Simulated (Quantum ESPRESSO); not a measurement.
# CaO (Lime): converging a phonon run, part 2 of 4

Aim: how the phonons of CaO (Lime) move with one setting, and at what cost.

Quantum ESPRESSO 7.5; DFT LDA, scalar-relativistic, plane waves, PseudoDojo norm-conserving pseudopotentials.

So far. Step 2 (A probe with smearing): A gap of 3.5 eV opens on this mesh, so the crystal is taken as an insulator; the start stands at -7.6 GPa. Step 4 (Self-consistent run for the response): The cell stands at -0.001 GPa, close enough for phonons. The relaxed cell has a = 4.704 Å (conventional setting).

**5. Zone-centre response**

At q = 0 one unit cell holds all displacements; symmetry groups them into irreducible representations that are solved one by one. The response to a field gives ε∞ and the Born charges, which polar modes need.

Input file ph.in:

```
phonons
&INPUTPH
  prefix = 'x'
  outdir = './tmp'
  fildyn = 'g.dyn'
  tr2_ph = 1.0d-18
  epsil  = .true.
/
0.000000000000 0.000000000000 0.000000000000
```

Started as:

```console
> OMP_NUM_THREADS=1 mpirun -n 4 ph.x -nk 4 -in ph.in > ph.out
```

Log:

```text
[banners, grids, parts of the stress and lines that vanish by symmetry left out]
[banner, memory and clock lines left out]
Program PHONON v.7.5

     ./tmp/x.save/

     IMPORTANT: XC functional enforced from input :
     Exchange-correlation= PW
                           (   1   4   0   0   0   0   0)
     Any further DFT definition will be discarded
     Please, verify this is what you really want

     G-vector sticks info

     Reading collected, re-writing distributed wavefunctions in ./tmp/

     Number and degeneracy of irreps per q-point
       N         xq(1)         xq(2)         xq(3)   N irreps
       1   0.000000000   0.000000000   0.000000000       2
        3   3

     Calculation of q =    0.0000000   0.0000000   0.0000000

     phonons

     bravais-lattice index     =            2
     lattice parameter (alat)  =       8.8895  a.u.
     unit-cell volume          =     175.6198 (a.u.)^3
     number of atoms/cell      =            2
     number of atomic types    =            2
     kinetic-energy cut-off    =      92.0000  Ry
     charge density cut-off    =     368.0000  Ry
     convergence threshold     =      1.0E-18
     beta                      =       0.7000
     number of iterations used =            4
     Exchange-correlation= PW
                           (   1   4   0   0   0   0   0)

     celldm(1)=    8.88951  celldm(2)=    0.00000  celldm(3)=    0.00000
     celldm(4)=    0.00000  celldm(5)=    0.00000  celldm(6)=    0.00000

     crystal axes: (cart. coord. in units of alat)
               a(1) = ( -0.5000  0.0000  0.5000 )
               a(2) = (  0.0000  0.5000  0.5000 )
               a(3) = ( -0.5000  0.5000  0.0000 )

     reciprocal axes: (cart. coord. in units 2 pi/alat)
               b(1) = ( -1.0000 -1.0000  1.0000 )
               b(2) = (  1.0000  1.0000  1.0000 )
               b(3) = ( -1.0000  1.0000 -1.0000 )

     Atoms inside the unit cell:

     Cartesian axes

     site n.  atom      mass           positions (alat units)
        1  Ca     40.0780   tau(    1) = (    0.00000    0.00000    0.00000  )
        2  O      15.9990   tau(    2) = (   -0.50000    0.50000    0.50000  )

     Computing dynamical matrix for
                    q = (   0.0000000   0.0000000   0.0000000 )

     49 Sym.Ops. (with q -> -q+G )

     G cutoff =  736.6205  (  20875 G-vectors)     FFT grid: ( 40, 40, 40)
     number of k points=    29
                       cart. coord. in units 2pi/alat
        k(    1) = (   0.0000000   0.0000000   0.0000000), wk =   0.0039062
        k(    2) = (  -0.1250000   0.1250000  -0.1250000), wk =   0.0312500
        k(    3) = (  -0.2500000   0.2500000  -0.2500000), wk =   0.0312500
        [... further k-points left out ...]

     PseudoPot. # 1 for Ca read from file:
     ./pseudo/Ca.upf
     Pseudo is Norm-conserving + core correction, Zval = 10.0
     Using radial grid of 1724 points,  6 beta functions with:
                l(1) =   0
                l(2) =   0
                l(3) =   1
                l(4) =   1
                l(5) =   2
                l(6) =   2

     PseudoPot. # 2 for O  read from file:
     ./pseudo/O.upf
     Pseudo is Norm-conserving + core correction, Zval =  6.0
     Using radial grid of  926 points,  5 beta functions with:
                l(1) =   0
                l(2) =   0
                l(3) =   1
                l(4) =   1
                l(5) =   2

     Mode symmetry, O_h (m-3m)  point group:

     Electric field:
     Dielectric constant
     Born effective charges as d Force / d E

     Atomic displacements:
     There are    2 irreducible representations

     Representation     1      3 modes -  To be done

     Representation     2      3 modes -  To be done

     Alpha used in Ewald sum =   2.8000

     Electric Fields Calculation

      iter #   1   av.it.:   6.6
      thresh= 1.000E-02 alpha_mix =  0.700 |ddv_scf|^2 =  1.832E-08

      iter #   2   av.it.:  12.9
      thresh= 1.354E-05 alpha_mix =  0.700 |ddv_scf|^2 =  1.982E-09

      iter #   3   av.it.:  12.6
      thresh= 4.452E-06 alpha_mix =  0.700 |ddv_scf|^2 =  5.459E-11

      iter #   4   av.it.:  12.6
      thresh= 7.389E-07 alpha_mix =  0.700 |ddv_scf|^2 =  1.217E-12

      iter #   5   av.it.:  12.3
      thresh= 1.103E-07 alpha_mix =  0.700 |ddv_scf|^2 =  3.269E-14

      iter #   6   av.it.:  12.3
      thresh= 1.808E-08 alpha_mix =  0.700 |ddv_scf|^2 =  1.190E-16

      iter #   7   av.it.:  12.3
      thresh= 1.091E-09 alpha_mix =  0.700 |ddv_scf|^2 =  6.624E-18

      iter #   8   av.it.:  12.4
      thresh= 2.574E-10 alpha_mix =  0.700 |ddv_scf|^2 =  1.261E-20

     End of electric fields calculation

          Dielectric constant in cartesian axis

          (       3.869324157       0.000000000      -0.000000000 )
          (       0.000000000       3.869324157       0.000000000 )
          (      -0.000000000       0.000000000       3.869324157 )

          Effective charges (d Force / dE) in cartesian axis without acoustic sum rule applied (asr)

           atom    1  Ca    Mean Z*:        2.37861
      Ex  (        2.37861        0.00000       -0.00000 )
      Ey  (        0.00000        2.37861        0.00000 )
      Ez  (       -0.00000        0.00000        2.37861 )
           atom    2  O     Mean Z*:       -2.37846
      Ex  (       -2.37846        0.00000        0.00000 )
      Ey  (        0.00000       -2.37846       -0.00000 )
      Ez  (        0.00000       -0.00000       -2.37846 )

          Effective charges Sum: Mean:        0.00015
              0.00015        0.00000        0.00000
              0.00000        0.00015       -0.00000
             -0.00000       -0.00000        0.00015

          Effective charges (d Force / dE) in cartesian axis with asr applied:
           atom    1  Ca    Mean Z*:        2.37854
      E*x (        2.37854        0.00000       -0.00000 )
      E*y (        0.00000        2.37854        0.00000 )
      E*z (       -0.00000        0.00000        2.37854 )
           atom    2  O     Mean Z*:       -2.37854
      E*x (       -2.37854       -0.00000        0.00000 )
      E*y (       -0.00000       -2.37854       -0.00000 )
      E*z (        0.00000       -0.00000       -2.37854 )

     Representation #   1 modes #   1   2   3

     Self-consistent Calculation

      iter #   1   av.it.:   7.5
      thresh= 1.000E-02 alpha_mix =  0.700 |ddv_scf|^2 =  7.594E-07

      iter #   2   av.it.:  12.7
      thresh= 8.714E-05 alpha_mix =  0.700 |ddv_scf|^2 =  1.600E-08

      iter #   3   av.it.:  13.0
      thresh= 1.265E-05 alpha_mix =  0.700 |ddv_scf|^2 =  6.824E-10

      iter #   4   av.it.:  12.9
      thresh= 2.612E-06 alpha_mix =  0.700 |ddv_scf|^2 =  1.331E-11

      iter #   5   av.it.:  13.0
      thresh= 3.649E-07 alpha_mix =  0.700 |ddv_scf|^2 =  2.090E-13

      iter #   6   av.it.:  12.7
      thresh= 4.572E-08 alpha_mix =  0.700 |ddv_scf|^2 =  5.239E-16

[...]
End of self-consistent calculation

     Convergence has been achieved

     Representation #   2 modes #   4   5   6

     Self-consistent Calculation

[...]
iter #   2   av.it.:  12.9
      thresh= 1.185E-04 alpha_mix =  0.700 |ddv_scf|^2 =  1.713E-07

      iter #   3   av.it.:  12.7
      thresh= 4.138E-05 alpha_mix =  0.700 |ddv_scf|^2 =  1.428E-09

      iter #   4   av.it.:  12.4
      thresh= 3.779E-06 alpha_mix =  0.700 |ddv_scf|^2 =  4.000E-12

      iter #   5   av.it.:  12.7
      thresh= 2.000E-07 alpha_mix =  0.700 |ddv_scf|^2 =  2.095E-14

      iter #   6   av.it.:  12.6
      thresh= 1.447E-08 alpha_mix =  0.700 |ddv_scf|^2 =  1.792E-16

      iter #   7   av.it.:  13.2
      thresh= 1.339E-09 alpha_mix =  0.700 |ddv_scf|^2 =  1.200E-18

      iter #   8   av.it.:  12.8
      thresh= 1.096E-10 alpha_mix =  0.700 |ddv_scf|^2 =  5.411E-20

     End of self-consistent calculation

     Convergence has been achieved

     Number of q in the star =    1
     List of q in the star:
          1   0.000000000   0.000000000   0.000000000

          Dielectric constant in cartesian axis

          (       3.869324157       0.000000000      -0.000000000 )
          (       0.000000000       3.869324157       0.000000000 )
          (      -0.000000000       0.000000000       3.869324157 )

          Effective charges (d Force / dE) in cartesian axis without acoustic sum rule applied (asr)

           atom    1  Ca    Mean Z*:        2.37861
      Ex  (        2.37861        0.00000       -0.00000 )
      Ey  (        0.00000        2.37861        0.00000 )
      Ez  (       -0.00000        0.00000        2.37861 )
           atom    2  O     Mean Z*:       -2.37846
      Ex  (       -2.37846        0.00000        0.00000 )
      Ey  (        0.00000       -2.37846       -0.00000 )
      Ez  (        0.00000       -0.00000       -2.37846 )

          Effective charges Sum: Mean:        0.00015
              0.00015        0.00000        0.00000
              0.00000        0.00015       -0.00000
             -0.00000       -0.00000        0.00015

          Effective charges (d Force / dE) in cartesian axis with asr applied:
           atom    1  Ca    Mean Z*:        2.37854
      E*x (        2.37854        0.00000       -0.00000 )
      E*y (        0.00000        2.37854        0.00000 )
      E*z (       -0.00000        0.00000        2.37854 )
           atom    2  O     Mean Z*:       -2.37854
      E*x (       -2.37854       -0.00000        0.00000 )
      E*y (       -0.00000       -2.37854       -0.00000 )
      E*z (        0.00000       -0.00000       -2.37854 )

     Diagonalizing the dynamical matrix

     q = (    0.000000000   0.000000000   0.000000000 )

 **************************************************************************
     freq (    1) =      -0.022759 [THz] =      -0.759154 [cm-1]
     freq (    2) =      -0.022759 [THz] =      -0.759154 [cm-1]
     freq (    3) =      -0.022759 [THz] =      -0.759154 [cm-1]
     freq (    4) =       8.720229 [THz] =     290.875522 [cm-1]
     freq (    5) =       8.720229 [THz] =     290.875522 [cm-1]
     freq (    6) =       8.720229 [THz] =     290.875522 [cm-1]
 **************************************************************************

     Mode symmetry, O_h (m-3m)  point group:

     freq (   1-   3) =         -0.8  [cm-1]   --> T_1u G_15  G_4- I
     freq (   4-   6) =        290.9  [cm-1]   --> T_1u G_15  G_4- I
```

It took 86 s on 4 MPI ranks of Arm Neoverse V1, shared host; 5.7 min of CPU time.

Numbers from this step:

```
miss of the charge sum rule                                       : 1.50e-4 e
largest acoustic frequency at the zone centre before the sum rule : -0.76 cm⁻¹
highest optical zone-centre mode (no LO-TO term)                  : 290.9 cm⁻¹
lowest optical zone-centre mode                                   : 290.9 cm⁻¹
mean high-frequency dielectric constant                           : 3.869
largest Born charge in size (third of the trace)                  : 2.379 e
```

Born charge (rows field, columns displacement), before the sum rule (e), principal values of the symmetric part by kind of site:

```tsv
atom	atoms with these values	low	middle	high	mean
Ca1	1	2.38	2.38	2.38	2.38
O2	1	-2.38	-2.38	-2.38	-2.38
```

In full for O2:

```
-2.38  0.00  0.00
 0.00 -2.38  0.00
 0.00  0.00 -2.38
```

High-frequency dielectric tensor:

```
3.87 0.00 0.00
0.00 3.87 0.00
0.00 0.00 3.87
```

The acoustic modes at Γ come out as far as 0.8 cm⁻¹ from zero, where they should vanish, a small numerical error; the Born charges miss their sum rule by 1.5e-4 e, which is good.

**6. Modes with the sum rule**

A rigid shift of the crystal must cost nothing, but grids and finite bases break this; the acoustic sum rule is imposed before the matrix is diagonalised again. With Born charges the intensities follow, and the static dielectric tensor.

Input file dynmat.in:

```
&INPUT
  fildyn = 'g.dyn'
  asr    = 'simple'
  fileig = 'dynmat.eig'
  lperm  = .true.
/
```

Started as:

```console
> dynmat.x -in dynmat.in > dynmat.out
```

Log:

```text
[banner, memory and clock lines left out]
Program DYNMAT v.7.5

     Reading Dynamical Matrix from file g.dyn
     ...Force constants read
     ...epsilon and Z* read
     A direction for q was not specified:TO-LO splitting will be absent

     Polarizability (A^3 units)
     multiply by 0.511132 for Clausius-Mossotti correction
         5.942193    0.000000   -0.000000
         0.000000    5.942193    0.000000
        -0.000000    0.000000    5.942193

     IR activities are in (D/A)^2/amu units

# mode   [cm-1]    [THz]      IR
    1     -0.00   -0.0000    0.0000
    2     -0.00   -0.0000    0.0000
    3     -0.00   -0.0000    0.0000
    4    290.88    8.7204   11.4150
    5    290.88    8.7204   11.4150
    6    290.88    8.7204   11.4150

Electronic dielectric permittivity tensor (relative, adimensional)
         3.869324    0.000000   -0.000000
         0.000000    3.869324    0.000000
        -0.000000    0.000000    3.869324

 ... with zone-center polar mode contributions
        14.925870    0.000000    0.000000
         0.000000   14.925870    0.000000
         0.000000    0.000000   14.925870
```

The job ended after 0.45 s (1 thread).

Numbers from this step:

```
mean static dielectric constant : 14.93
```

Unit eigenvectors of the mass-weighted matrix after the sum rule; no LO-TO term. Modes at Γ, with each element's share of the kinetic energy:

```tsv
mode	frequency (cm⁻¹)	symmetry	Ca %	O %
1	0.0	acoustic	71	29
2	0.0	acoustic	71	29
3	0.0	acoustic	71	29
4	290.9	T1u	29	71
5	290.9	T1u	29	71
6	290.9	T1u	29	71
```

Displacements in mode 5 (290.9 cm⁻¹), the largest set to 1:
```
Ca1  0.00  0.00 -0.40
O2   0.00  0.00  1.00
```

Degenerate modes summed, no LO-TO term. Lines of the infrared spectrum (strongest = 100):

```tsv
position (cm⁻¹)	lines merged	label	IR intensity, relative
291	3	T1u	100
```

Static dielectric tensor (ions relaxed, fixed cell):

```
14.93  0.00  0.00
 0.00 14.93  0.00
 0.00  0.00 14.93
```

The rule moves no optical mode by more than 0.1 cm⁻¹.

**7. Modes along a direction of q (1 0 0)**

A longitudinal polar mode sets up a macroscopic field that stiffens it; the term hangs on the direction from which q goes to zero.

Input file dynmat.in:

```
&INPUT
  fildyn = 'g.dyn'
  asr    = 'simple'
  fileig = 'dynmat.eig'
  q(1)   = 1.0
  q(2)   = 0.0
  q(3)   = 0.0
/
```

Started as:

```console
> dynmat.x -in dynmat.in > dynmat.out
```

Log:

```text
[banner, memory and clock lines left out]
Program DYNMAT v.7.5

     Reading Dynamical Matrix from file g.dyn
     ...Force constants read
     ...epsilon and Z* read

     Polarizability (A^3 units)
     multiply by 0.511132 for Clausius-Mossotti correction
         5.942193    0.000000   -0.000000
         0.000000    5.942193    0.000000
        -0.000000    0.000000    5.942193

     IR activities are in (D/A)^2/amu units

# mode   [cm-1]    [THz]      IR
    1     -0.00   -0.0000    0.0000
    2     -0.00   -0.0000    0.0000
    3     -0.00   -0.0000    0.0000
    4    290.88    8.7204   11.4150
    5    290.88    8.7204   11.4150
    6    571.31   17.1273   11.4150
```

The job ended after 0.45 s (1 thread).

Numbers from this step:

* highest mode moved by the LO-TO term: 571.3 cm⁻¹

Zone-centre frequencies as printed; negative means imaginary. Modes:

```tsv
mode	frequency (cm⁻¹)
1	0
2	0
3	0
4	290.9
5	290.9
6	571.3
```

The field moves one mode, from 291 to 571 cm⁻¹; the others stay.

**8. Ground state, k mesh 4×4×4**

The response is a sum over the zone, so the k mesh is scanned at a fixed cell.

Input file scf.in:

```
&CONTROL
  calculation = 'scf'
  prefix      = 'x'
  outdir      = './tmp'
  pseudo_dir  = './pseudo'
  tprnfor     = .true.
  tstress     = .true.
/
&SYSTEM
  ibrav       = 2
  celldm(1)   = 8.8895108
  nat         = 2
  ntyp        = 2
  ecutwfc     = 92.0
  occupations = 'fixed'
  nbnd        = 10
/
&ELECTRONS
  conv_thr         = 1.0d-12
  mixing_beta      = 0.7
  electron_maxstep = 100
/
ATOMIC_SPECIES
 Ca     40.0780  Ca.upf
 O      15.9990  O.upf
ATOMIC_POSITIONS crystal
 Ca     0.000000000   0.000000000   0.000000000
 O      0.500000000   0.500000000   0.500000000
K_POINTS automatic
 4 4 4 0 0 0
```

Started as:

```console
> OMP_NUM_THREADS=1 mpirun -n 4 pw.x -nk 4 -in scf.in > scf.out
```

Log:

```text
[banners, grids, parts of the stress and lines that vanish by symmetry left out]
[banner, memory and clock lines left out]
Program PWSCF v.7.5

[...]
kinetic-energy cutoff     =      92.0000  Ry
     charge density cutoff     =     368.0000  Ry
     scf convergence threshold =      1.0E-12
[...]
Exchange-correlation= SLA  PW   NOGX NOGC
                           (   1   4   0   0   0   0   0)
[...]
48 Sym. Ops., with inversion, found
[...]
number of k points=     8
[...]
End of self-consistent calculation
[...]
highest occupied, lowest unoccupied level (ev):     8.1347   11.5801
!    total energy              =    -110.66692146 Ry
[...]
convergence has been achieved in  14 iterations
[...]
atom    1 type  1   force =     0.00000000    0.00000000    0.00000000
     atom    2 type  2   force =     0.00000000    0.00000000   -0.00000000
     Total force =     0.000000     Total SCF correction =     0.000000
[...]
total   stress  (Ry/bohr**3)                   (kbar)     P=        0.60
[...]
XML data file, charge density, pseudopotentials, collected wavefunctions
```

The job ended after 2.4 s (4 MPI ranks).

**9. Zone-centre response, k mesh 4×4×4**

It starts from a fresh copy of the ground state of step 8.

Edit ph.in of step 5 so:

```diff
@@ -4,3 +4,3 @@
   outdir = './tmp'
-  fildyn = 'g.dyn'
+  fildyn = 's.dyn'
   tr2_ph = 1.0d-18
```

Started as:

```console
> OMP_NUM_THREADS=1 mpirun -n 4 ph.x -nk 4 -in ph.in > ph.out
```

Log:

```text
[banners, grids, parts of the stress and lines that vanish by symmetry left out]
[banner, memory and clock lines left out]
Program PHONON v.7.5

[...]
Exchange-correlation= PW
                           (   1   4   0   0   0   0   0)
[...]
kinetic-energy cut-off    =      92.0000  Ry
     charge density cut-off    =     368.0000  Ry
     convergence threshold     =      1.0E-18
[...]
Exchange-correlation= PW
                           (   1   4   0   0   0   0   0)
[...]
q = (   0.0000000   0.0000000   0.0000000 )
     49 Sym.Ops. (with q -> -q+G )
     G cutoff =  736.6205  (  20875 G-vectors)     FFT grid: ( 40, 40, 40)
     number of k points=     8
[...]
Mode symmetry, O_h (m-3m)  point group:
[...]
Dielectric constant
[...]
End of electric fields calculation
          Dielectric constant in cartesian axis
          (       4.028573694       0.000000000       0.000000000 )
[...]
Ey  (        0.00000        2.42201       -0.00000 )
      Ez  (        0.00000       -0.00000        2.42201 )
           atom    2  O     Mean Z*:       -2.46835
      Ex  (       -2.46835       -0.00000       -0.00000 )
      Ey  (       -0.00000       -2.46835        0.00000 )
      Ez  (       -0.00000        0.00000       -2.46835 )
          Effective charges Sum: Mean:       -0.04633
[...]
Effective charges (d Force / dE) in cartesian axis with asr applied:
           atom    1  Ca    Mean Z*:        2.44518
[...]
atom    2  O     Mean Z*:       -2.44518
[...]
q = (    0.000000000   0.000000000   0.000000000 )
[...]
freq (    1) =      -0.065913 [THz] =      -2.198627 [cm-1]
     freq (    2) =      -0.065913 [THz] =      -2.198627 [cm-1]
     freq (    3) =      -0.065913 [THz] =      -2.198627 [cm-1]
     freq (    4) =       8.539871 [THz] =     284.859441 [cm-1]
     freq (    5) =       8.539871 [THz] =     284.859441 [cm-1]
     freq (    6) =       8.539871 [THz] =     284.859441 [cm-1]
[...]
Mode symmetry, O_h (m-3m)  point group:
     freq (   1-   3) =         -2.2  [cm-1]   --> T_1u G_15  G_4- I
     freq (   4-   6) =        284.9  [cm-1]   --> T_1u G_15  G_4- I
```

The job ended after 25 s (4 MPI ranks).

**10. Self-consistent run for the response, k mesh 6×6×6**

Edit scf.in of step 8 so:

```diff
@@ -29,2 +29,2 @@
 K_POINTS automatic
- 4 4 4 0 0 0
+ 6 6 6 0 0 0
```

Started as:

```console
> OMP_NUM_THREADS=1 mpirun -n 4 pw.x -nk 4 -in scf.in > scf.out
```

Log:

```text
[banners, grids, parts of the stress and lines that vanish by symmetry left out]
[banner, memory and clock lines left out]
Program PWSCF v.7.5

[...]
kinetic-energy cutoff     =      92.0000  Ry
     charge density cutoff     =     368.0000  Ry
     scf convergence threshold =      1.0E-12
[...]
Exchange-correlation= SLA  PW   NOGX NOGC
                           (   1   4   0   0   0   0   0)
[...]
48 Sym. Ops., with inversion, found
[...]
number of k points=    16
[...]
End of self-consistent calculation
[...]
highest occupied, lowest unoccupied level (ev):     8.1266   11.5806
!    total energy              =    -110.66729025 Ry
[...]
convergence has been achieved in  14 iterations
[...]
atom    1 type  1   force =     0.00000000    0.00000000    0.00000000
     atom    2 type  2   force =    -0.00000000   -0.00000000    0.00000000
     Total force =     0.000000     Total SCF correction =     0.000000
[...]
total   stress  (Ry/bohr**3)                   (kbar)     P=        0.02
[...]
XML data file, charge density, pseudopotentials, collected wavefunctions
```

The job ended after 3.7 s (4 MPI ranks).

(Continued in part 3 of 4.)

[Host names and launcher messages were left out of these logs when they were recorded.]

[Logs are printed without paths, hosts, clocks, repeated set-up lines and the standing remarks that a program may print on its own settings, such as how far it seeks lower states.]

[Hosts, paths, dates, database ids (printed as entryN), source tags and the programs' standing remarks are cut or masked in the printed files.]
